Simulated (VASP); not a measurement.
# Band gap of Rb₂CdSe₂O₆ under pressure: a quadratic in P against a straight line in ln V

I want a short law that carries the gap of this layered selenite from one state of compression to another, as is needed to place its absorption edge under load. Pressure is what a press sets, but volume is closer to what the electrons feel. I have density-functional results at seven volumes. I withhold the most compressed cell, fit the laws to the others, and ask each for the missing gap.

The structure (R-3m) goes back to an entry of the Crystallography Open Database. The strained cells are scaled at fixed shape and fractional positions. Negative pressures belong to stretched cells, which a calculation can hold.

| quantity | symbol | value | unit | origin |
| --- | --- | --- | --- | --- |
| gap of the pivot row, nearest zero pressure | E_0 | 3.8293 | eV | computed [1] |
| pressure there | P_0 | 0.009 | GPa | computed [1] |
| volume an atom there | V_0 | 17.1412 | Å³ | computed [1] |
| pressure of the withheld cell | P^* | 6.135 | GPa | computed [1] |
| its volume an atom | V^* | 16.1127 | Å³ | from the cell |
| gap of the most compressed fitted row | E_1 | 4.0784 | eV | computed [1] |
| its volume an atom | V_1 | 16.4555 | Å³ | computed [1] |
| its pressure | P_1 | 3.858 | GPa | computed [1] |

[1] Computed: VASP 6.6.1, plane waves and PAW, Kohn-Sham DFT, vdW-DF-cx.

## From bond lengths to pressure

With shape and fractional positions fixed, every bond length d scales as V^(1/3), so ln(d/d₀) = ⅓ ln(V/V₀). The strains are small, so I keep the first order of the gap in ln d:

E_g = E₀ + a_V ln(V/V₀), a_V = dE_g/d ln V

For the pressure I take a bulk modulus that grows linearly, which is Murnaghan's assumption. I count from the pivot row, p = P − P₀:

−dp/d ln V = B₀ + B′p

Separating and integrating from 0 to p gives

ln(V/V₀) = −∫ dp/(B₀ + B′p) = −(1/B′) ln(1 + B′p/B₀)

and, since B′p/B₀ is small, the logarithm can be expanded:

ln(V/V₀) = −p/B₀ + B′p²/2B₀² − B′²p³/3B₀³ + …

Inserted in the gap law with a_V constant, this yields

E_g = E₀ + αp + βp² + γp³ + …

α = −a_V/B₀, β/α = −B′/2B₀, γ/α = B′²/3B₀²

Stiffening alone therefore makes the shift sublinear. I drop γ for the fit and divide by p, which leaves a straight line:

Y = 10³(E_g − E₀)/p = α + βp

Here energies are in eV, and Y and α in meV/GPa. A constant error in the zero of the computed stress cancels in p.

## Fitting the quadratic

For the most compressed fitted row, p = 3.858 − 0.009 = 3.849 GPa, and

Y = 10³ × (4.0784 − 3.8293)/3.849 = 64.72 meV/GPa

The other rows follow in the same way.

Fitted rows beside the pivot; u = p less its mean, w = Y less its mean; the sums of the last two columns are S_xx and S_xy (computed: VASP 6.6.1, plane waves and PAW, Kohn-Sham DFT, vdW-DF-cx):

| V (Å³ an atom) | E_g (eV) | p (GPa) | Y (meV/GPa) | u | w | u² | u·w |
| --- | --- | --- | --- | --- | --- | --- | --- |
| 16.4555 | 4.0784 | 3.849 | 64.72 | 4.5252 | −7.368 | 20.477 | −33.342 |
| 16.7983 | 3.9519 | 1.815 | 67.55 | 2.4912 | −4.538 | 6.206 | −11.305 |
| 17.4840 | 3.7108 | −1.622 | 73.06 | −0.9458 | 0.972 | 0.895 | −0.919 |
| 17.8268 | 3.5961 | −3.065 | 76.08 | −2.3888 | 3.992 | 5.706 | −9.536 |
| 18.1696 | 3.4849 | −4.358 | 79.03 | −3.6818 | 6.942 | 13.556 | −25.559 |
| sum |  | −3.381 | 360.44 |  |  | 46.840 | −80.661 |
| mean |  | −0.6762 | 72.088 |  |  |  |  |

I minimise Σ(Y − α − βp)². The derivative with respect to α gives α = Ȳ − βp̄. With that inserted, the sum becomes Σ(w − βu)², and its derivative gives Σu(w − βu) = 0. Hence

β = S_xy/S_xx = −80.661/46.840 = −1.72 meV/GPa²

α = 72.088 − (−1.72) × (−0.6762) = 70.925 meV/GPa

Residuals of the line, Y less (intercept + slope × p) (arithmetic):

| p | Y | line | residual |
| --- | --- | --- | --- |
| 3.849 | 64.72 | 64.305 | 0.415 |
| 1.815 | 67.55 | 67.803 | −0.253 |
| −1.622 | 73.06 | 73.715 | −0.655 |
| −3.065 | 76.08 | 76.197 | −0.117 |
| −4.358 | 79.03 | 78.421 | 0.609 |

The scatter, with two constants fitted to five rows, is the root of the summed squared residuals over 3:

s = √(Σr²/3) = 0.59 meV/GPa

The residuals are not random. Both ends lie above the line and the rows between lie below it, as a positive γ would have it.

## Predicting from the pressure

The withheld cell lies at

p∗ = 6.135 − 0.009 = 6.126 GPa

The quadratic gives

E_P∗ = 3.8293 + 6.126 × (70.925 − 1.72 × 6.126)/10³

= 3.8293 + 6.126 × 60.39/10³ = 4.1992 eV

To see what the bending is worth, I also follow the tangent at the pivot, with the same α and no β:

E_lin∗ = 3.8293 + 6.126 × 70.925/10³ = 4.2638 eV

For the standard error of Y at this point I add three variances: s² for a single row, s²/5 for the mean, and s²(p∗ − p̄)²/S_xx for the slope.

σ_pred = 0.59 × √(1 + 1/5 + 6.802²/46.840)

= 0.59 × √(1 + 1/5 + 0.9878) = 0.87 meV/GPa

This treats the residuals as random, so I take it only as a scale.

## Predicting from the volume

I draw the straight line in ln V through the pivot and the most compressed fitted row:

a_V = (4.0784 − 3.8293)/ln(16.4555/17.1412) = −6.10 eV

E_V∗ = 3.8293 − 6.10 × ln(16.1127/17.1412) = 4.2068 eV

## Is the bending only stiffening?

The rows on either side of the pivot have P = 1.815 + 0.009 = 1.824 GPa and P = −1.622 + 0.009 = −1.613 GPa. They give

B₀ = (1.824 + 1.613)/ln(17.484/16.7983) = 85.9 GPa

The fitted ratio is

β/α = −1.72/70.925 = −0.024 GPa⁻¹

With B′ = 4.5, a typical value that I chose, stiffening alone gives

−B′/2B₀ = −4.5/(2 × 85.9) = −0.026 GPa⁻¹

Half a unit in B′ moves this by about a tenth, so the two ratios agree within the freedom of that choice: the bending is mostly stiffening. The coefficient also closes: −a_V/B₀ is about 71 meV/GPa, as fitted.

| step | symbol | value | unit |
| --- | --- | --- | --- |
| slope, the quadratic coefficient | β | −1.72 | meV/GPa² |
| intercept, the pressure coefficient | α | 70.925 | meV/GPa |
| scatter about the line | s | 0.59 | meV/GPa |
| p of the withheld cell | p^* | 6.126 | GPa |
| predicted gap, quadratic in P | E^*_P | 4.1992 | eV |
| predicted gap, linear in P | E^*_lin | 4.2638 | eV |
| deformation potential between the pivot and the most compressed fitted row | a_V | −6.10 | eV |
| predicted gap, linear in ln V | E^*_V | 4.2068 | eV |
| standard error of Y at the withheld row | σ_pred | 0.87 | meV/GPa |
| ratio β/α | β/α | −0.024 | 1/GPa |
| bulk modulus from the rows on both sides of the pivot | B_0 | 85.9 | GPa |
| ratio expected from the stiffening alone, with B' = 4.5 | -B'/2B_0 | −0.026 | 1/GPa |

| quantity | estimate | reference | unit | estimate less reference |
| --- | --- | --- | --- | --- |
| gap of the withheld cell, quadratic in P | 4.1992 | 4.2091 (a) | eV | −0.0099 |
| the same, linear in P | 4.2638 | 4.2091 (a) | eV | +0.055 |
| the same, linear in ln V | 4.2068 | 4.2091 (a) | eV | −0.0023 |

(a) Full calculation of the withheld volume, by VASP 6.6.1, plane waves and PAW, Kohn-Sham DFT, vdW-DF-cx.

## What the withheld cell says

The reference is the full calculation of the withheld volume at the same level, so this tests the laws and not the functional. The line in ln V comes closest, 2.3 meV too low. The quadratic is 9.9 meV too low, between one and two standard errors, and the tangent is 0.055 eV too high.

The quadratic's miss has the sign and size of the dropped cubic term. Spread over p∗, the miss is about 1.6 meV/GPa. With the constants above, γp² is roughly 2 meV/GPa there, part of which the fitted line has already absorbed.

The win of the volume law is less clean than it looks. The fitted volumes around the pivot are evenly spaced, yet the gap step between neighbouring rows is about 14 % larger at the compressed end than at the stretched end. The step in ln V is larger by only about 8 %. So |a_V| rises by some 5 % over the range, which explains why even this line falls short. My line used the compressed side alone. A line through the pivot fitted to all five rows would have a slope perhaps 2 % smaller and would fall some 8 meV lower still, so that its whole miss would be about as large as that of the quadratic. The firm gain of ln V is that it needs one constant where pressure needs two, and no computed pressure for the new cell.

The indirect gap keeps its edges at the same two mesh points in all rows, so no change of band edge disturbs the fits.

## Next calculation

I would next relax cell shape and atomic positions at each pressure. At fixed positions the stiff Se–O bonds are forced to shorten with everything else, and forces of up to 1.3 eV/Å remain on the atoms. Real pressure would press the softer space between the layers first.

Relaxation can only lower the energy of a strained cell, so B₀ will fall. At similar B′ and nearly constant a_V, β/α then becomes more negative. I conjecture that |a_V| falls too, because the Se–O bonds would shorten less. The two changes act on α in opposite directions, and I cannot give the sign of the net change beforehand.

A hybrid functional on the relaxed cells would then raise E₀, which a semilocal functional understates; I expect it to alter the shift with pressure much less.

Measured cost of this study's runs, whether or not they are used above (VASP, vdW-DF-cx, Rb2CdSe2O6, 11 atoms, k-mesh 6×6×6, cutoff 520 eV), all on 4 MPI ranks of AMD EPYC 9R45 (Zen 5), shared host:

| run | runs | wall time |
| --- | --- | --- |
| cell relaxation | 1 | 33 min |
| SCF | 7 | 3.3 to 3.6 min each |
